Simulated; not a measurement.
# As2Pt (Sperrylite): convergence and level of theory in optics, part 2 of 2

Settings are changed, step by step, from a base run on As2Pt (Sperrylite).

DFT, PBE, plane-wave PAW, default files, scalar-relativistic, independent-particle optical response without local fields.

So far, electronic dielectric constant ε∞, mean over x, y and z (by symmetry where fewer were run): step 2 (spectrum) 26.1.

**6. Norm-conserving files**

Norm-conserving potentials need a higher cutoff and treat the core region otherwise than PAW, so they check the potentials.

This step: DFT, PBE, plane waves, norm-conserving files, scalar-relativistic, independent-particle optical response without local fields.

The input, input.yaml:

```yaml
crystal:
  lattice:
    - [5.9665, 0.0, 0.0]
    - [0.0, 5.9665, 0.0]
    - [0.0, 0.0, 5.9665]
  atoms:
    - { symbol: Pt, position: [0.0, 0.5, 0.5] }
    - { symbol: Pt, position: [0.5, 0.5, 0.0] }
    - { symbol: Pt, position: [0.5, 0.0, 0.5] }
    - { symbol: Pt, position: [0.0, 0.0, 0.0] }
    - { symbol: As, position: [0.383, 0.117, 0.883] }
    - { symbol: As, position: [0.117, 0.883, 0.383] }
    - { symbol: As, position: [0.883, 0.383, 0.117] }
    - { symbol: As, position: [0.617, 0.617, 0.617] }
    - { symbol: As, position: [0.617, 0.883, 0.117] }
    - { symbol: As, position: [0.883, 0.117, 0.617] }
    - { symbol: As, position: [0.117, 0.617, 0.883] }
    - { symbol: As, position: [0.383, 0.383, 0.383] }
kpoints:
  mp_grid: { grid: [4, 4, 4] }
scf:
  occupations: { method: fixed }
hamiltonian:
  xc: pbe
  pseudopotentials: { kind: nc }
output:
  optics:
    e_range: [0, 12]
    de: 0.05
    sigma: 0.1
    nscf_kmesh: { grid: [4, 4, 4] }
    bands: { spectra_wanted_up_to: 12 }
```

Run with:

```
$ dft run input.yaml --threads 8 --pin off --max-ram 16384MiB --backend cpu --events-out ev --progress --plain --runs-dir out
```

Numbers of over 12 decimals in the logs are rounded to 6 here.

The log of the run:

```text
[...]
Crystal: 12 atoms, lattice volume = 212.402 Å³
Basis set: ecut = 1142.878222 eV, 18805 PW (Γ)
Bands: 116, of which v1, the nominal top of the filled ones, is band 96 counted from 1 (95 counted from 0)
[...]
k-points: 11 of 64
[...]
SCF 1 converged in 8 iterations: F = -37297.738292 eV  dr2 = 4.60e-8
[...]
SCF converged after 8 iterations
Free energy (F): -37297.738292 eV
[...]
Fermi energy:    15.411744 eV
[...]
(head of the table of spectra)
# eps_inf(xx yy zz) = 26.152071 26.152071 26.152071
# eps_inf_bands = all
# eps_inf_summed_bands(xx yy zz) = 25.950476 25.950476 25.950476
# eps_inf_completed(xx yy zz) = 26.152071 26.152071 26.152071
# k_sum = mesh_cells
# eps2_relative_error = 0.0021
# eps_inf_relative_error = 0.0038
# f_sum_n_eff(xx yy zz) = 87.454110 87.454110 87.454110 of n_electrons = 192.000000
# f_sum_n_eff_momentum_only(xx yy zz) = 73.929318 73.929318 73.929318
# n_bands = 166
# n_bands_set_by = photon_energy
# valid_up_to_ev = 21.397963
# evaluated_top_ev = 123.350000
# band_completion = completed
# lanczos_steps = 12
# wanted_up_to_ev = 12.000000
# change_inside_cells = 0.0005 (estimated)
```

It took 2.9 min on 8 threads of Arm Neoverse V1, shared host; peak memory 4.2 GiB; 22 min of CPU time.

Numbers from this step:

```
electronic dielectric constant ε∞, mean over x, y and z (by symmetry where fewer were run)                                                          : 26.15
absorption onset, first axis (α over 10⁴ cm⁻¹, or the direct gap if that lies higher)                                                               : 1.049 eV
main peak of Im epsilon, first axis                                                                                                                 : 3.096 eV
photocurrent from vertical transitions in a film 500 nm thick on a perfect mirror (two passes), AM1.5G, no front reflection, all carriers collected : 45.66 mA/cm²
least direct gap on the mesh                                                                                                                        : 1.049 eV
bands summed                                                                                                                                        : 166
spectra valid up to                                                                                                                                 : 21.40 eV
program's estimate of the k-sum error in Im epsilon                                                                                                 : 0.21 %
electrons in the f-sum                                                                                                                              : 87.45
```

The runs together. Im ε against photon energy; read off at these points:

| photon energy (eV) | base run | norm-conserving files |
| --- | --- | --- |
| 0.50 | 0 | 0 |
| 1.00 | 1.92 | 1.91 |
| 1.50 | 15.1 | 15.1 |
| 2.00 | 25.6 | 25.6 |
| 2.50 | 27.6 | 27.5 |
| 3.00 | 29.6 | 29.6 |
| 3.10 | 30.6 | 30.7 |
| 3.50 | 23.6 | 23.6 |
| 4.00 | 13.5 | 13.5 |
| 4.50 | 13.4 | 13.5 |
| 5.00 | 12.4 | 12.3 |
| 5.50 | 7.84 | 7.83 |
| 6.00 | 9.38 | 9.36 |
| 6.50 | 7.61 | 7.60 |
| 7.00 | 7.31 | 7.27 |
| 7.50 | 5.93 | 5.93 |
| 8.00 | 5.43 | 5.41 |
| 8.50 | 4.05 | 4.03 |
| 9.00 | 4.13 | 4.10 |
| 9.50 | 3.37 | 3.35 |
| 10.00 | 3.01 | 2.98 |
| 10.50 | 2.41 | 2.39 |
| 11.00 | 2.41 | 2.40 |
| 11.50 | 2.52 | 2.51 |
| 12.00 | 2.51 | 2.50 |

ε∞ hardly moves (26.12 to 26.15), the least direct gap stays at 1.05 eV, the onset stays at 1.05 eV and the main peak stays at 3.10 eV, at 2.1 times the base run's time.

**7. The ladder**

Times are for 8 threads of Arm Neoverse V1, shared host. Results by setting:

| no. | run | electronic dielectric constant ε∞, mean over x, y and z (by symmetry where fewer were run) | main peak of Im epsilon, first axis (eV) | absorption onset, first axis (α over 10⁴ cm⁻¹, or the direct gap if that lies higher) (eV) | time | memory (GiB) |
| --- | --- | --- | --- | --- | --- | --- |
| 1 | spectrum | 26.12 | 3.097 | 1.047 | 85 s | 3.1 |
| 2 | functional LDA | 27.22 | 3.039 | 0.9895 | 86 s | 3.1 |
| 3 | functional PBEsol | 26.49 | 3.082 | 1.026 | 86 s | 3.1 |
| 4 | spin-orbit coupling | 25.38 | 2.777 | 0.9820 | 20 min | 7.3 |
| 5 | norm-conserving files | 26.15 | 3.096 | 1.049 | 2.9 min | 4.2 |

**8. Outcome**

```json
{"electronic dielectric constant ε∞, mean over x, y and z (by symmetry where fewer were run) (independent particles)": "26.1", "absorption onset, first axis (α over 10⁴ cm⁻¹, or the direct gap if that lies higher)": "1.05 eV", "main peak of Im epsilon, first axis": "3.10 eV", "photocurrent from vertical transitions in a film 500 nm thick on a perfect mirror (two passes), AM1.5G, no front reflection, all carriers collected": "45.8 mA/cm²"}
```

What this shows: ε∞ moves most in “functional LDA” (+4 %), “spin-orbit coupling” (-3 %) and “functional PBEsol” (+1 %). It changes by under 1 % in “norm-conserving files”. Lines 0.1 eV wide carry a tail of absorption under the direct gap, past the threshold already at 0.97 eV. Across the runs of step 7 the electronic dielectric constant ε∞, mean over x, y and z (by symmetry where fewer were run) runs from 25.4 (spin-orbit coupling) to 27.2 (functional LDA), while the wall time spans a factor of 14. Excitons and phonon-assisted transitions are missing, and so are local fields; PBE gaps are as a rule too small, which pulls the onset down and ε∞ up. In the base run ε includes the program's bounded estimate of what the bands above those summed add. Spin-orbit coupling is left out of the base run although heavy atoms are present.

[Logs are printed without paths, hosts, clocks, repeated set-up lines and the standing remarks that a program may print on its own settings, such as how far it seeks lower states.]

[Hosts, paths, dates, database ids (printed as entryN), source tags and the programs' standing remarks are cut or masked in the printed files.]
